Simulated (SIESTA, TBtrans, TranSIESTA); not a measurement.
# Transport through point contact of two Ir(111) tips, apexes (Ir and Ir) 2.74 Å apart as built, 3 x 3 cell (relaxed at zero bias, lead layers held), part 3 of 4

The experiment to be met: low-temperature conductance histograms of Rh, Pd, Ir and Pt show a single peak, centred between 1.5 and 2.5 G0, taken as a one-atom contact (Quantum properties of atomic-sized conductors (review, 2002), arXiv cond-mat/0208239). A study of how the conductance of point contact of two Ir(111) tips, apexes (Ir and Ir) 2.74 Å apart as built, 3 x 3 cell (relaxed at zero bias, lead layers held) changes with the level of theory. The current runs along the third cell vector; the first and last atoms are layers of the leads.

SIESTA 5.4.2, TBtrans 5.4.2 and TranSIESTA 5.4.2; PBE, numerical atomic orbitals (SZP), PseudoDojo norm-conserving files converted to PSML; other levels are named step by step (the session's first sound run).

So far, conductance (G₀): step 5 (T(E) at 0 V, case PBE, SZP, periodic) 0.871; step 7 (case basis SZ) 0.112. Also open channels of the lead: step 5 13.6.

### Step 8. Self-consistent junction, 0 V, case basis DZP

This step: PBE, numerical atomic orbitals (DZP), PseudoDojo norm-conserving files converted to PSML; periodic run of the junction (SIESTA 5.4.2).

Changed here: basis DZP. A smaller basis is cheaper as a rule and a larger one more complete; the conductance shows what that is worth. The electrode was run again at this level first.

The input, DEV.fdf:

```
SystemLabel DEV
NumberOfAtoms 71
NumberOfSpecies 1
%block ChemicalSpeciesLabel
  1 77 Ir
%endblock ChemicalSpeciesLabel
LatticeConstant 1.0 Ang
%block LatticeVectors
  8.209510 0.000000 0.000000
  4.104755 7.109644 0.000000
  0.000000 0.000000 24.860021
%endblock LatticeVectors
AtomicCoordinatesFormat Ang
%block AtomicCoordinatesAndAtomicSpecies
  0.000000 0.000000 1.117173 1
  1.368252 2.369881 1.117173 1
  2.736503 4.739763 1.117173 1
  2.736503 0.000000 1.117173 1
  4.104755 2.369881 1.117173 1
  5.473006 4.739763 1.117173 1
  5.473006 0.000000 1.117173 1
  6.841258 2.369881 1.117173 1
  8.209510 4.739763 1.117173 1
  1.368252 0.789960 3.351518 1
  2.736503 3.159842 3.351518 1
  4.104755 5.529723 3.351518 1
  4.104755 0.789960 3.351518 1
  5.473006 3.159842 3.351518 1
  6.841258 5.529723 3.351518 1
  6.841258 0.789960 3.351518 1
  8.209510 3.159842 3.351518 1
  9.577761 5.529723 3.351518 1
  2.736503 1.579921 5.585864 1
  4.104755 3.949802 5.585864 1
  5.473006 6.319684 5.585864 1
  5.473006 1.579921 5.585864 1
  6.841258 3.949802 5.585864 1
  8.209510 6.319684 5.585864 1
  8.209510 1.579921 5.585864 1
  9.577761 3.949802 5.585864 1
  10.946013 6.319684 5.585864 1
  5.472843 4.622969 7.621253 1
  4.205493 2.428043 7.621457 1
  6.740030 2.428137 7.621253 1
  5.473010 3.159844 9.598923 1
  5.473390 3.160063 13.030126 1
  5.473066 4.622702 15.010806 1
  4.205518 2.428057 15.010946 1
  6.739910 2.428464 15.010806 1
  2.736503 1.579921 17.039811 1
  4.104755 3.949802 17.039811 1
  5.473006 6.319684 17.039811 1
  5.473006 1.579921 17.039811 1
  6.841258 3.949802 17.039811 1
  8.209510 6.319684 17.039811 1
  8.209510 1.579921 17.039811 1
  9.577761 3.949802 17.039811 1
  10.946013 6.319684 17.039811 1
  0.000000 0.000000 19.274157 1
  1.368252 2.369881 19.274157 1
  2.736503 4.739763 19.274157 1
  2.736503 0.000000 19.274157 1
  4.104755 2.369881 19.274157 1
  5.473006 4.739763 19.274157 1
  5.473006 0.000000 19.274157 1
  6.841258 2.369881 19.274157 1
  8.209510 4.739763 19.274157 1
  1.368252 0.789960 21.508503 1
  2.736503 3.159842 21.508503 1
  4.104755 5.529723 21.508503 1
  4.104755 0.789960 21.508503 1
  5.473006 3.159842 21.508503 1
  6.841258 5.529723 21.508503 1
  6.841258 0.789960 21.508503 1
  8.209510 3.159842 21.508503 1
  9.577761 5.529723 21.508503 1
  2.736503 1.579921 23.742848 1
  4.104755 3.949802 23.742848 1
  5.473006 6.319684 23.742848 1
  5.473006 1.579921 23.742848 1
  6.841258 3.949802 23.742848 1
  8.209510 6.319684 23.742848 1
  8.209510 1.579921 23.742848 1
  9.577761 3.949802 23.742848 1
  10.946013 6.319684 23.742848 1
%endblock AtomicCoordinatesAndAtomicSpecies
XC.Functional GGA
XC.Authors PBE
PAO.BasisSize DZP
PAO.EnergyShift 0.01 Ry
PAO.SplitNorm 0.15
Mesh.Cutoff 300 Ry
ElectronicTemperature 300 K
Spin non-polarized
MaxSCFIterations 200
SCF.MustConverge true
SCF.DM.Tolerance 0.0001
SCF.H.Tolerance 0.001 eV
SCF.Mixer.Method Pulay
SCF.Mixer.Weight 0.05
SCF.Mixer.History 10
WriteMullikenPop 1
%block kgrid.MonkhorstPack
  4 0 0 0.0
  0 4 0 0.0
  0 0 2 0.0
%endblock kgrid.MonkhorstPack
%block TS.Elecs
  Left
  Right
%endblock TS.Elecs
%block TS.Elec.Left
  HS ELEC.TSHS
  chemical-potential Left
  semi-inf-direction -A3
  electrode-position 1
  bulk false
  Eta 0.0001 eV
  Out-of-core true
  tbt.Out-of-core false
%endblock TS.Elec.Left
%block TS.Elec.Right
  HS ELEC.TSHS
  chemical-potential Right
  semi-inf-direction +A3
  electrode-position end -1
  bulk false
  Eta 0.0001 eV
  Out-of-core true
  tbt.Out-of-core false
%endblock TS.Elec.Right
%block TS.ChemPots
  Left
  Right
%endblock TS.ChemPots
%block TS.ChemPot.Left
  mu V/2
  contour.eq
    begin
      C-Left
      T-Left
    end
%endblock TS.ChemPot.Left
%block TS.Contour.C-Left
  part circle
  from -120.0 eV + V/2 to -10 kT + V/2
  points 40
  method g-legendre
%endblock TS.Contour.C-Left
%block TS.Contour.T-Left
  part tail
  from prev to inf
  points 10
  method g-fermi
%endblock TS.Contour.T-Left
%block TS.ChemPot.Right
  mu -V/2
  contour.eq
    begin
      C-Right
      T-Right
    end
%endblock TS.ChemPot.Right
%block TS.Contour.C-Right
  part circle
  from -120.0 eV - V/2 to -10 kT - V/2
  points 40
  method g-legendre
%endblock TS.Contour.C-Right
%block TS.Contour.T-Right
  part tail
  from prev to inf
  points 10
  method g-fermi
%endblock TS.Contour.T-Right
TS.Elecs.Neglect.Principal true
TS.Contours.Eq.Pole 2.5 eV
%block TS.Contours.nEq
  neq
%endblock TS.Contours.nEq
%block TS.Contour.nEq.neq
  part line
  from -|V|/2 - 5 kT to |V|/2 + 5 kT
  delta 0.02 eV
  method mid-rule
%endblock TS.Contour.nEq.neq
SaveElectrostaticPotential true
DM.UseSaveDM true
SolutionMethod diagon
TS.HS.Save true
```

Launch:

```sh
$ OMP_NUM_THREADS=1 mpirun -n 8 siesta DEV.fdf > dzp.scf0.out
```

Log:

```text
[...]
initatomlists: Number of atoms, orbitals, and projectors:     71  1349  2272
siesta: k-grid: Number of k-points = 23
Attempting to read DM from file... Failed...
InitMesh: MESH = 80 x 80 x 270 = 1728000
[...]
iscf     Eharris(eV)        E_KS(eV)     FreeEng(eV)     dDmax    Ef(eV) dHmax(eV)
[...]
scf:   27  -222364.596661  -222364.596651  -222364.743021  0.000105 -2.193881  0.002447
   scf:   28  -222364.596663  -222364.596657  -222364.743023  0.000042 -2.193977  0.002159
   scf:   29  -222364.596671  -222364.596664  -222364.743024  0.000056 -2.194048  0.002371
   scf:   30  -222364.596680  -222364.596672  -222364.743025  0.000095 -2.194258  0.000981
[...]
SCF Convergence by DM+H criterion
max |DM_out - DM_in|         :     0.0000950804
max |H_out - H_in|      (eV) :     0.0009805494
SCF cycle converged after 30 iterations
siesta:         Total = -222364.596672
siesta:         Fermi =      -2.194258
dhscf: Vacuum level (max, mean) =    2.090873    1.779545 eV
Job completed
```

The job ended after 37 min (8 MPI ranks of Arm Neoverse N1, shared host; peak memory 2.4 GiB).

The largest force on an atom between the electrode layers is 3.5 eV/Å.

### Step 9. T(E) at 0 V, case basis DZP

This step: PBE, numerical atomic orbitals (DZP), PseudoDojo norm-conserving files converted to PSML; Hamiltonian of the periodic cell between leads' self-energies (TBtrans 5.4.2).

The input, TBT.fdf:

```
TS.Voltage 0 eV
TBT.HS DEV.TSHS
%block TBT.k
  4 0 0 0.0
  0 4 0 0.0
  0 0 1 0.0
%endblock TBT.k
%block TBT.Contour.line
  from -1.02 eV to 1.02 eV
  delta 0.04 eV
  method mid-rule
%endblock TBT.Contour.line
TBT.T.Bulk true
TBT.DOS.Gf true
TBT.T.Eig 5
TBT.Elecs.Eta 0.0001 eV
%include DEV.fdf
```

Launch:

```sh
$ OMP_NUM_THREADS=1 mpirun -n 8 tbtrans TBT.fdf > dzp.tbt0.out
```

Log:

```text
[set-up: chosen lines alone; mixer, timer, moment and ruler lines and repeats of a warning are left out throughout]
                           *  WELCOME TO TBtrans  *
reinit: Reading from file TBT.fdf
reinit: System Label: DEV
tbt: Number of transport k-points = 10
tbt: Electronic temperature (reference)             =  300.0000 K
tbt: No applied bias
tbt:           >> Electrodes <<
tbt: >> Left
tbt:   Chemical shift                               =    0.000000 eV
tbt:   Electronic temperature                       =  300.000000 K
[...]
tbt:   Electronic temperature                       =  300.000000 K
tbt:   Electrode self-energy imaginary Eta          =  0.1000E-03 eV
ts:              >> TBtrans contour <<
 Left principal cell is perfect!
 Right principal cell is perfect!
Region (17): [A]-device
  [ 28 -- 44 ]
  [ 1 -- 27 ]
  [ 28 -- 32 ]
  [ 45 -- 71 ]
  [ 32 -- 44 ]
Region (2): [TRI] device region
tbt: [memory] sum of electrode and sparse: 77.334 MB
tbt: Estimated file size of DEV.TBT.nc: 2.653 MB
[...]
Currents (ensure entire Fermi function window):
Left -> Right, V [V] / I [A]:  0.00000     V /  0.00000     A
Left -> Right, V [V] / P [W]:  0.00000     V /  0.00000     W
```

Wall time 25 min (8 MPI ranks); peak memory 1.6 GiB.

One spin. Table of transmission by energy, zero at the Fermi level:

| energy (eV) | transmission |
| --- | --- |
| -1.000 | 0.367 |
| -0.920 | 0.303 |
| -0.800 | 0.484 |
| -0.720 | 0.568 |
| -0.600 | 0.488 |
| -0.520 | 0.711 |
| -0.440 | 0.851 |
| -0.320 | 0.890 |
| -0.240 | 0.794 |
| -0.160 | 0.804 |
| -0.040 | 0.882 |
| 0.000 | 0.840 |
| 0.040 | 0.800 |
| 0.160 | 0.989 |
| 0.240 | 1.11 |
| 0.320 | 1.23 |
| 0.440 | 1.94 |
| 0.520 | 2.26 |
| 0.600 | 2.30 |
| 0.640 | 2.30 |
| 0.720 | 1.90 |
| 0.800 | 1.37 |
| 0.920 | 1.12 |
| 1.000 | 1.11 |

The conductance is 0.836 G0, 4.1 % under that of the case PBE, SZP, periodic. The largest eigenchannels at the Fermi level pass 0.81, 0.021 and 0.010 (means over the transverse mesh).

### Step 10. Self-consistent junction, 0 V, case functional LDA

This step: LDA, numerical atomic orbitals (SZP), PseudoDojo norm-conserving files converted to PSML; periodic run of the junction (SIESTA 5.4.2).

Changed here: functional LDA. The functional moves the levels of the channel against the Fermi level. The electrode was run again at this level first.

Changes to DEV.fdf since step 8:

```diff
@@ -86,5 +86,5 @@
 %endblock AtomicCoordinatesAndAtomicSpecies
-XC.Functional GGA
-XC.Authors PBE
-PAO.BasisSize DZP
+XC.Functional LDA
+XC.Authors PW92
+PAO.BasisSize SZP
 PAO.EnergyShift 0.01 Ry
```

Launch:

```sh
$ OMP_NUM_THREADS=1 mpirun -n 8 siesta DEV.fdf > lda.scf0.out
```

Log:

```text
[...]
initatomlists: Number of atoms, orbitals, and projectors:     71   923  2272
siesta: k-grid: Number of k-points = 23
Attempting to read DM from file... Failed...
InitMesh: MESH = 80 x 80 x 270 = 1728000
[...]
iscf     Eharris(eV)        E_KS(eV)     FreeEng(eV)     dDmax    Ef(eV) dHmax(eV)
[...]
scf:   28  -221914.968223  -221914.968221  -221915.109102  0.000026 -1.562798  0.002206
   scf:   29  -221914.968220  -221914.968220  -221915.109102  0.000014 -1.562833  0.001904
   scf:   30  -221914.968218  -221914.968219  -221915.109103  0.000029 -1.562893  0.001314
   scf:   31  -221914.968216  -221914.968218  -221915.109103  0.000033 -1.562931  0.000805
[...]
SCF Convergence by DM+H criterion
max |DM_out - DM_in|         :     0.0000329874
max |H_out - H_in|      (eV) :     0.0008046074
SCF cycle converged after 31 iterations
siesta:         Total = -221914.968218
siesta:         Fermi =      -1.562931
dhscf: Vacuum level (max, mean) =    1.975639    1.391351 eV
Job completed
```

Run time: 15 min. Hardware: 8 MPI ranks; peak memory 1.9 GiB.

The largest force on an atom between the electrode layers is 2.5 eV/Å.

### Step 11. T(E) at 0 V, case functional LDA

This step: LDA, numerical atomic orbitals (SZP), PseudoDojo norm-conserving files converted to PSML; Hamiltonian of the periodic cell between leads' self-energies (TBtrans 5.4.2).

TBT.fdf is that of step 9.

Launch:

```sh
$ OMP_NUM_THREADS=1 mpirun -n 8 tbtrans TBT.fdf > lda.tbt0.out
```

Log:

```text
[set-up: chosen lines alone; mixer, timer, moment and ruler lines and repeats of a warning are left out throughout]
                           *  WELCOME TO TBtrans  *
reinit: Reading from file TBT.fdf
reinit: System Label: DEV
tbt: Number of transport k-points = 10
tbt: Electronic temperature (reference)             =  300.0000 K
tbt: No applied bias
tbt:           >> Electrodes <<
tbt: >> Left
tbt:   Chemical shift                               =    0.000000 eV
tbt:   Electronic temperature                       =  300.000000 K
[...]
tbt:   Electronic temperature                       =  300.000000 K
tbt:   Electrode self-energy imaginary Eta          =  0.1000E-03 eV
ts:              >> TBtrans contour <<
 Left principal cell is perfect!
 Right principal cell is perfect!
Region (17): [A]-device
  [ 28 -- 44 ]
  [ 1 -- 27 ]
  [ 28 -- 31 ]
  [ 45 -- 71 ]
  [ 32 -- 44 ]
Region (2): [TRI] device region
tbt: [memory] sum of electrode and sparse: 36.500 MB
tbt: Estimated file size of DEV.TBT.nc: 1.822 MB
[...]
Currents (ensure entire Fermi function window):
Left -> Right, V [V] / I [A]:  0.00000     V /  0.00000     A
Left -> Right, V [V] / P [W]:  0.00000     V /  0.00000     W
```

Wall time 8.2 min (8 MPI ranks); peak memory 0.87 GiB.

One spin. The transmission by energy, zero at the Fermi level:

energy (eV), transmission and a bar from the least value:
```
   -1.000       0.40 #
   -0.960       0.38 #
   -0.880       0.33 
   -0.840       0.39 #
   -0.800       0.50 ##
   -0.720       0.56 ###
   -0.680       0.52 ###
   -0.640       0.49 ##
   -0.560       0.65 #####
   -0.520       0.80 #######
   -0.440       0.86 ########
   -0.400       0.92 #########
   -0.360       0.95 #########
   -0.280       0.89 ########
   -0.240       0.89 ########
   -0.200       0.90 ########
   -0.120       0.91 ########
   -0.080       0.91 ########
   -0.040       0.88 ########
    0.000       0.84 #######
    0.040       0.82 #######
    0.080       0.83 #######
    0.120       0.88 ########
    0.200       1.17 ############
    0.240       1.19 ############
    0.280       1.20 ############
    0.360       1.33 ##############
    0.400       1.47 ################
    0.440       1.75 ####################
    0.520       2.23 ###########################
    0.560       2.38 #############################
    0.640       2.42 ##############################
    0.680       2.32 #############################
    0.720       2.16 ##########################
    0.800       1.62 ###################
    0.840       1.34 ###############
    0.880       1.22 #############
    0.960       1.11 ###########
    1.000       1.10 ###########
```

The conductance is 0.853 G0, 2.1 % under that of the case PBE, SZP, periodic. The largest eigenchannels at the Fermi level pass 0.77, 0.045 and 0.021 (means over the transverse mesh).

### Step 12. Transmission at zero bias, case transverse k mesh 1×1

This step: PBE, numerical atomic orbitals (SZP), PseudoDojo norm-conserving files converted to PSML; Hamiltonian of the periodic cell between leads' self-energies (TBtrans 5.4.2).

Changed here: transverse k mesh 1×1. Tunnelling and scattering vary across the zone, so the transverse mesh is tested.

Changes to TBT.fdf since step 11:

```diff
@@ -3,4 +3,4 @@
 %block TBT.k
-  4 0 0 0.0
-  0 4 0 0.0
+  1 0 0 0.0
+  0 1 0 0.0
   0 0 1 0.0
```

Launch:

```sh
$ OMP_NUM_THREADS=1 mpirun -n 8 tbtrans TBT.fdf > gamma.tbt0.out
```

Log:

```text
[set-up: chosen lines alone; mixer, timer, moment and ruler lines and repeats of a warning are left out throughout]
                           *  WELCOME TO TBtrans  *
reinit: Reading from file TBT.fdf
reinit: System Label: DEV
tbt: Number of transport k-points = 1
tbt: Electronic temperature (reference)             =  300.0000 K
tbt: No applied bias
tbt:           >> Electrodes <<
tbt: >> Left
tbt:   Chemical shift                               =    0.000000 eV
tbt:   Electronic temperature                       =  300.000000 K
[...]
tbt:   Electronic temperature                       =  300.000000 K
tbt:   Electrode self-energy imaginary Eta          =  0.1000E-03 eV
ts:              >> TBtrans contour <<
 Left principal cell is perfect!
 Right principal cell is perfect!
Region (17): [A]-device
  [ 28 -- 44 ]
  [ 1 -- 27 ]
  [ 28 -- 32 ]
  [ 45 -- 71 ]
  [ 32 -- 44 ]
Region (2): [TRI] device region
tbt: [memory] sum of electrode and sparse: 36.599 MB
tbt: Estimated file size of DEV.TBT.nc: 195.875 kB
[...]
Currents (ensure entire Fermi function window):
Left -> Right, V [V] / I [A]:  0.00000     V /  0.00000     A
Left -> Right, V [V] / P [W]:  0.00000     V /  0.00000     W
```

Wall time 50 s (8 MPI ranks); peak memory 0.88 GiB.

One spin. Transmission against energy, zero at the Fermi level:

| energy (eV) | transmission |
| --- | --- |
| -1.000 | 0.0293 |
| -0.920 | 0.0655 |
| -0.800 | 0.0648 |
| -0.720 | 0.0292 |
| -0.600 | 0.766 |
| -0.520 | 1.11 |
| -0.440 | 1.19 |
| -0.320 | 1.12 |
| -0.240 | 0.951 |
| -0.160 | 0.978 |
| -0.040 | 0.981 |
| 0.000 | 1.01 |
| 0.040 | 1.11 |
| 0.160 | 1.33 |
| 0.240 | 1.57 |
| 0.320 | 1.23 |
| 0.440 | 1.45 |
| 0.520 | 2.15 |
| 0.600 | 2.88 |
| 0.720 | 2.94 |
| 0.800 | 1.75 |
| 0.920 | 1.40 |
| 1.000 | 1.31 |

The conductance is 1.05 G0, 21 % over that of the case PBE, SZP, periodic. The largest eigenchannels at the Fermi level pass 0.98, 0.017 and 0.017. By hand: Mott's formula S = −(π²k²T/3e) d ln T/dE has the factor 7.33 µV/K × eV at 300 K; T(−0.05 eV) = 0.9804 and T(+0.05 eV) = 1.158 give a slope of 1.66 per eV and S ≈ -12.2 µV/K, against -12.0 from the full integral.

### Step 13. The junction at zero bias

This step: PBE, numerical atomic orbitals (SZP), PseudoDojo norm-conserving files converted to PSML; open system by non-equilibrium Green functions (TranSIESTA 5.4.2).

Changed here: open boundaries. A periodic run needs no contour and no self-energies in its cycle; at zero bias it agrees with the open one where the leads screen well.

Changes to DEV.fdf since step 10:

```diff
@@ -86,4 +86,4 @@
 %endblock AtomicCoordinatesAndAtomicSpecies
-XC.Functional LDA
-XC.Authors PW92
+XC.Functional GGA
+XC.Authors PBE
 PAO.BasisSize SZP
@@ -96,4 +96,6 @@
 SCF.MustConverge true
-SCF.DM.Tolerance 0.0001
-SCF.H.Tolerance 0.001 eV
+SCF.DM.Tolerance 0.002
+SCF.H.Tolerance 0.03 eV
+TS.SCF.DM.Tolerance 0.0001
+TS.SCF.H.Tolerance 2.205e-04 Ry
 SCF.Mixer.Method Pulay
@@ -188,3 +190,5 @@
 DM.UseSaveDM true
-SolutionMethod diagon
-TS.HS.Save true
+SolutionMethod transiesta
+TS.Voltage 0 eV
+TS.SCF.dQ.Converge false
+TS.Contours.nEq.Eta 0.005 eV
```

Launch:

```sh
$ OMP_NUM_THREADS=1 mpirun -n 8 siesta DEV.fdf > open.scf0.out
```

Log:

```text
[...]
initatomlists: Number of atoms, orbitals, and projectors:     71   923  2272
siesta: k-grid: Number of k-points = 23
ts: Voltage                                         =    0.0000 Volts
Attempting to read DM, EDM from TSDE file... Failed...
Attempting to read DM from file... Failed...
InitMesh: MESH = 80 x 80 x 270 = 1728000
[...]
iscf     Eharris(eV)        E_KS(eV)     FreeEng(eV)     dDmax    Ef(eV) dHmax(eV)
[...]
ts-scf:   11  -222349.357402  -222346.423499  -222346.423499  0.010711 -2.098651  0.578886
ts-q:   280.397   452.787     2.829   451.314     6.483 -0.667E+01
ts-scf:   12  -222352.927853  -222350.044816  -222350.044816  0.019536 -2.098651  0.516486
ts-q:   280.213   452.647     2.834   451.183     6.491 -0.712E+01
ts-scf:   13  -222347.708259  -222348.755912  -222348.755912  0.007362 -2.098651  0.579616
ts-q:   279.574   452.212     2.851   450.802     6.519 -0.853E+01
ts-scf:   14  -222341.096494  -222344.595795  -222344.595795  0.021305 -2.098651  0.160661
[...]
Total charge                  [Q]  :   1195.87491
Excess charge                [dQ]  : -1.11251E+01
siesta:         Total = -222262.530247
siesta:         Fermi =      -2.098651
dhscf: Vacuum level (max, mean) =    7.072139    6.169279 eV
Job completed
```

Wall time 25 min (8 MPI ranks); peak memory 2.3 GiB.

The run finished with changed settings (negf = true); it serves as a test.

The cycle met its tolerances with 11 electrons missing, so this case is not a sound solution and its transmission is not used. The charge balance is the check that shows it.

(Part 3 of 4 ends here.)

[Logs are printed without paths, hosts, clocks, repeated set-up lines and the standing remarks that a program may print on its own settings, such as how far it seeks lower states.]

[Hosts, paths, dates, database ids (printed as entryN), source tags and the programs' standing remarks are cut or masked in the printed files.]

[The hand estimate by Mott's formula is printed only where it lies within 25 % of the full integral.]
